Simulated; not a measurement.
# Optical spectrum of TiCo, level by level

Aim: to see which settings the spectrum of TiCo depends on, and what each costs.

Program: an electronic-structure code. Level of theory: DFT, PBE, plane-wave PAW, default files, scalar-relativistic, independent-particle optical response without local fields. Results are calculated unless marked as measured.

### Step 1. Set-up

Symmetry: Pm-3m, No. 221, cubic system. The conventional cell has a = 2.986 Å, b = 2.986 Å, c = 2.986 Å, α = 90.00°, β = 90.00°, γ = 90.00°. Nearest to Co lie 8 Ti at 2.59 Å. Ti has 8 Co at 2.59 Å nearest. Farther neighbours are not listed.

### Step 2. Spectrum

With the density converged, the vertical transitions are summed over the zone.

Contents of input.yaml:

```yaml
crystal:
  lattice:
    - [2.98611099, 0.0, 0.0]
    - [0.0, 2.98611099, 0.0]
    - [0.0, 0.0, 2.98611099]
  atoms:
    - { symbol: Co, position: [0.5, 0.5, 0.5] }
    - { symbol: Ti, position: [0.0, 0.0, 0.0] }
kpoints:
  mp_grid: { grid: [10, 10, 10] }
scf:
  occupations: { method: fermi_dirac, width: 0.05 }
hamiltonian:
  xc: pbe
  pseudopotentials: { kind: paw }
output:
  optics:
    e_range: [0, 20]
    de: 0.05
    sigma: 0.1
    drude_damping: 0.05
    nscf_kmesh: { grid: [12, 12, 12] }
    bands: { spectra_wanted_up_to: 20 }
```

Launch:

```
$ dft run input.yaml --threads 4 --pin off --max-ram 8192MiB --backend cpu --events-out ev --progress --plain --runs-dir out
```

Numbers of over 12 decimals in the logs are rounded to 6 here.

Output:

```text
[...]
Crystal: 2 atoms, lattice volume = 26.627 Å³
Basis set: ecut = 420 eV, 485 PW (Γ)
Bands: 19, of which v1, the nominal top of the filled ones, is band 15 counted from 1 (14 counted from 0)
[...]
Space group: Pm-3m (ITA 221), of the structure as read, at distance tolerance 3.0e-5 Å
k-points: 56 of 1000
[...]
SCF 1 converged in 9 iterations: F = -7626.587012 eV  dr2 = 2.03e-13
[...]
SCF converged after 9 iterations
Free energy (F): -7626.587012 eV
[...]
Fermi energy:    16.653365 eV
[...]
(head of the table of spectra)
# intraband_term = drude
# n_periodic_directions = 3
# eps1_interband_at_0(xx yy zz xy xz yz) = 277.108984 277.108984 277.108984 -0.000000 0.000000 0.000000
# eps1_interband_at_0_completed(xx yy zz) = 277.194041 277.194041 277.194041
# k_sum = mesh_cells
# eps2_relative_error = 0.0025
# drude_weight_relative_error = 0.0073
# eps1_interband_at_0_relative_error = 0.0042
# f_sum_interband_n_eff(xx yy zz) = 13.603284 13.603284 13.603284
# f_sum_interband_n_eff_momentum_only(xx yy zz) = 9.053356 9.053356 9.053356
# fermi_ev = 16.628083
# fermi_mp_grid = 12 12 12
# fermi_mp_shift = 0 0 0
# occupation_method = fermi_dirac
# smearing_width_ev = 5e-2
# drude_damping_ev = 5e-2
# drude_plasma_energy_squared_ev2(xx yy zz xy xz yz) = 32.347953 32.347953 32.347953 0.000000 0.000000 0.000000
# drude_plasma_energy_ev(xx yy zz) = 5.687526 5.687526 5.687526
# f_sum_intraband_n_eff(xx yy zz) = 0.624669 0.624669 0.624669
# f_sum_n_eff(xx yy zz) = 14.227954 14.227954 14.227954 of n_electrons = 29.000000
```

It took 9.8 s on 4 threads of Arm Neoverse V2, shared host; peak memory 1 GiB.

This run has no spin polarisation, although Co can carry a moment.

Numbers from this step:

```
main peak of the optical conductivity above 1 eV, first axis : 2.525 eV
Drude plasma energy, first axis                              : 5.688 eV
bands summed                                                 : 36
spectra valid up to                                          : 31.57 eV
program's estimate of the k-sum error in Im epsilon          : 0.25 %
electrons in the f-sum                                       : 14.23
```

The Im ε, any direction has structure finer than the step of the table below, so its rows give means over 1 eV, whole bins alone (the curve runs from 0.3 to 20 eV). Peaks (eV: height): 2.5: 40.6, 3.9: 25.4.

Im ε, any direction against photon energy; means over each step:

```csv
photon energy (eV),"Im ε, any direction"
1,20.5
2,24.9
3,24.6
4,19.8
5,6.89
6,3.39
7,3.04
8,2.56
9,1.98
10,2.42
11,2.05
12,1.63
13,1.38
14,1.19
15,1.01
16,0.918
17,0.890
18,1.05
19,0.902
```

### Step 3. Functional LDA

The cell stays as it is, so only the potential changes with the functional.

This step: DFT, LDA, plane-wave PAW, default files, scalar-relativistic, independent-particle optical response without local fields.

input.yaml: that of step 2 with these lines changed.

```diff
@@ -13,3 +13,3 @@
 hamiltonian:
-  xc: pbe
+  xc: lda
   pseudopotentials: { kind: paw }
```

Output:

```text
[...]
Crystal: 2 atoms, lattice volume = 26.627 Å³
Basis set: ecut = 420 eV, 485 PW (Γ)
Bands: 19, of which v1, the nominal top of the filled ones, is band 15 counted from 1 (14 counted from 0)
[...]
k-points: 56 of 1000
[...]
SCF 1 converged in 8 iterations: F = -7513.865350 eV  dr2 = 1.02e-12
[...]
SCF converged after 8 iterations
Free energy (F): -7513.865350 eV
[...]
Fermi energy:    16.271018 eV
[...]
(head of the table of spectra)
# intraband_term = drude
# n_periodic_directions = 3
[...]
# eps1_interband_at_0_completed(xx yy zz) = 272.569882 272.569882 272.569882
# k_sum = mesh_cells
# eps2_relative_error = 0.0024
# drude_weight_relative_error = 0.0072
# eps1_interband_at_0_relative_error = 0.0047
# f_sum_interband_n_eff(xx yy zz) = 13.572855 13.572855 13.572855
# f_sum_interband_n_eff_momentum_only(xx yy zz) = 9.079901 9.079901 9.079901
# fermi_ev = 16.243498
# fermi_mp_grid = 12 12 12
# fermi_mp_shift = 0 0 0
# occupation_method = fermi_dirac
# smearing_width_ev = 5e-2
# drude_damping_ev = 5e-2
[...]
# drude_plasma_energy_ev(xx yy zz) = 5.738317 5.738317 5.738317
# f_sum_intraband_n_eff(xx yy zz) = 0.635876 0.635876 0.635876
# f_sum_n_eff(xx yy zz) = 14.208731 14.208731 14.208731 of n_electrons = 29.000000
```

The job ended after 10 s (4 threads; peak memory 1 GiB).

Read-outs, printed or worked out from the files:

| Property | Result |
| --- | --- |
| main peak of the optical conductivity above 1 eV, first axis | 2.506 eV |
| Drude plasma energy, first axis | 5.738 eV |
| spectra valid up to | 31.36 eV |
| program's estimate of the k-sum error in Im epsilon | 0.24 % |
| electrons in the f-sum | 14.21 |

The Im ε has structure finer than the step of the table below, so its rows give means over 1 eV, whole bins alone (the curve runs from 0.3 to 20 eV). Peaks (eV: height): base run 2.5: 40.6, 3.9: 25.4; functional LDA 2.5: 40.8, 3.9: 24.8.

The runs together. Table of Im ε by photon energy; means over each step:

```csv
photon energy (eV),base run,functional LDA
1,20.5,22.4
2,24.9,26.0
3,24.6,24.3
4,19.8,19.5
5,6.89,6.90
6,3.39,3.44
7,3.04,2.93
8,2.56,2.54
9,1.98,2.01
10,2.42,2.30
11,2.05,2.00
12,1.63,1.58
13,1.38,1.34
14,1.19,1.17
15,1.01,0.994
16,0.918,0.910
17,0.890,0.878
18,1.05,1.05
19,0.902,0.904
```

The conductivity's main peak above 1 eV goes from 2.52 to 2.51 eV and the Drude plasma energy along the first axis goes from 5.69 to 5.74 eV, at about the same cost.

### Step 4. Functional r2SCAN

The geometry of step 2 again, with the functional and the cutoff changed.

One rung up from the GGA: a meta-GGA.

This step: DFT, r2SCAN, plane-wave PAW, default files, scalar-relativistic, independent-particle optical response without local fields.

input.yaml: that of step 3 with these lines changed.

```diff
@@ -13,3 +13,3 @@
 hamiltonian:
-  xc: lda
+  xc: r2scan
   pseudopotentials: { kind: paw }
```

Total energies of two functionals don't compare. The cutoff isn't typed and follows the default for these files.

Output:

```text
[...]
Crystal: 2 atoms, lattice volume = 26.627 Å³
Basis set: ecut = 500 eV, 691 PW (Γ), exchange–correlation on 96×96×96 points (64 copies of the dense FFT grid, shifted against one another)
Bands: 19, of which v1, the nominal top of the filled ones, is band 15 counted from 1 (14 counted from 0)
[...]
k-points: 56 of 1000
[...]
SCF 1 converged in 12 iterations: F = -7636.430337 eV  dr2 = 2.22e-13
[...]
SCF converged after 12 iterations
Free energy (F): -7636.430337 eV
[...]
Fermi energy:    16.638235 eV
[...]
(head of the table of spectra)
# intraband_term = drude
# n_periodic_directions = 3
[...]
# eps1_interband_at_0_completed(xx yy zz) = 282.796530 282.796530 282.796530
# k_sum = mesh_cells
# eps2_relative_error = 0.0027
# drude_weight_relative_error = 0.0078
# eps1_interband_at_0_relative_error = 0.0037
# f_sum_interband_n_eff(xx yy zz) = 14.271518 14.271518 14.271518
# f_sum_interband_n_eff_momentum_only(xx yy zz) = 8.685525 8.685525 8.685525
# fermi_ev = 16.618373
# fermi_mp_grid = 12 12 12
# fermi_mp_shift = 0 0 0
# occupation_method = fermi_dirac
# smearing_width_ev = 5e-2
# drude_damping_ev = 5e-2
[...]
# drude_plasma_energy_ev(xx yy zz) = 5.689223 5.689223 5.689223
# f_sum_intraband_n_eff(xx yy zz) = 0.625042 0.625042 0.625042
# f_sum_n_eff(xx yy zz) = 14.896560 14.896560 14.896560 of n_electrons = 29.000000
```

Run time: 15 s. Hardware: 4 threads; peak memory 1.1 GiB.

This step gave:

| Quantity | Value |
| --- | --- |
| main peak of the optical conductivity above 1 eV, first axis | 4.170 eV |
| Drude plasma energy, first axis | 5.689 eV |
| spectra valid up to | 33.38 eV |
| program's estimate of the k-sum error in Im epsilon | 0.27 % |
| electrons in the f-sum | 14.90 |

The Im ε has structure finer than the step of the table below, so its rows give means over 0.5 eV, whole bins alone (the curve runs from 0.3 to 20 eV). Peaks (eV: height): base run 2.50: 40.6, 3.90: 25.4; functional r2SCAN 2.70: 36.8, 4.15: 25.8.

The runs together. The Im ε by photon energy; means over each step:

```csv
photon energy (eV),base run,functional r2SCAN
1.0,16.1,13.1
1.5,14.6,9.17
2.0,24.1,18.4
2.5,35.1,28.7
3.0,20.6,26.5
3.5,20.5,20.1
4.0,23.0,22.3
4.5,11.3,16.3
5.0,6.48,7.53
5.5,4.72,5.19
6.0,2.94,3.67
6.5,3.99,2.70
7.0,2.31,3.85
7.5,2.68,2.26
8.0,2.77,2.57
8.5,2.14,2.95
9.0,1.90,1.87
9.5,2.35,1.90
10.0,2.42,2.44
10.5,2.41,2.58
11.0,2.00,2.40
11.5,1.80,1.99
12.0,1.61,1.81
12.5,1.49,1.64
13.0,1.37,1.52
13.5,1.28,1.40
14.0,1.19,1.27
14.5,1.09,1.17
15.0,1.02,1.09
15.5,0.927,1.03
16.0,0.923,0.922
16.5,0.905,0.885
17.0,0.884,0.849
17.5,0.944,0.827
18.0,1.08,0.834
18.5,1.01,0.957
19.0,0.891,1.05
19.5,0.863,0.925
```

The conductivity's main peak above 1 eV, at 2.52 eV before, now lies at 4.17 eV (another peak of like height takes the lead) and the Drude plasma energy along the first axis stays at 5.69 eV, at 1.5 times the base run's time.

### Step 5. Cost and result

Times are for 4 threads of Arm Neoverse V2, shared host. The series side by side:

```csv
no.,run,"main peak of the optical conductivity above 1 eV, first axis (eV)","Drude plasma energy, first axis (eV)",time,memory (GiB)
1,spectrum,2.525,5.688,9.8 s,1.0
2,functional LDA,2.506,5.738,10 s,1.0
3,functional r2SCAN,4.170,5.689,15 s,1.1
```

### Step 6. Results

- main peak of the optical conductivity above 1 eV, first axis: 2.52 eV
- Drude plasma energy, first axis: 5.69 eV

What this shows: The Drude plasma energy along the first axis changes by under 1 % in “functional LDA” and “functional r2SCAN”. Along x the bare Drude plasma energy is 5.7 eV; Re ε first rises through zero at 1.28 eV, far lower, because interband transitions screen the carriers. Im ε is 12 there, so the loss peak at that energy is weak. In the base run ε includes the program's bounded estimate of what the bands above those summed add. The carriers' damping of 0.05 eV is typed, not computed; at 0.8 eV the carriers give 14 % of Im ε along the first axis; the rest comes from the sum over bands, which at low energy also holds close bands and the noise of the mesh. The run has no spin polarisation; magnetic order or correlation, untested here, could change the spectrum. The Fermi-Dirac width of 0.05 eV acts as an electron temperature of 580 K in the carriers' term.

[Logs are printed without paths, hosts, clocks, repeated set-up lines and the standing remarks that a program may print on its own settings, such as how far it seeks lower states.]

[Hosts, paths, dates, database ids (printed as entryN), source tags and the programs' standing remarks are cut or masked in the printed files.]
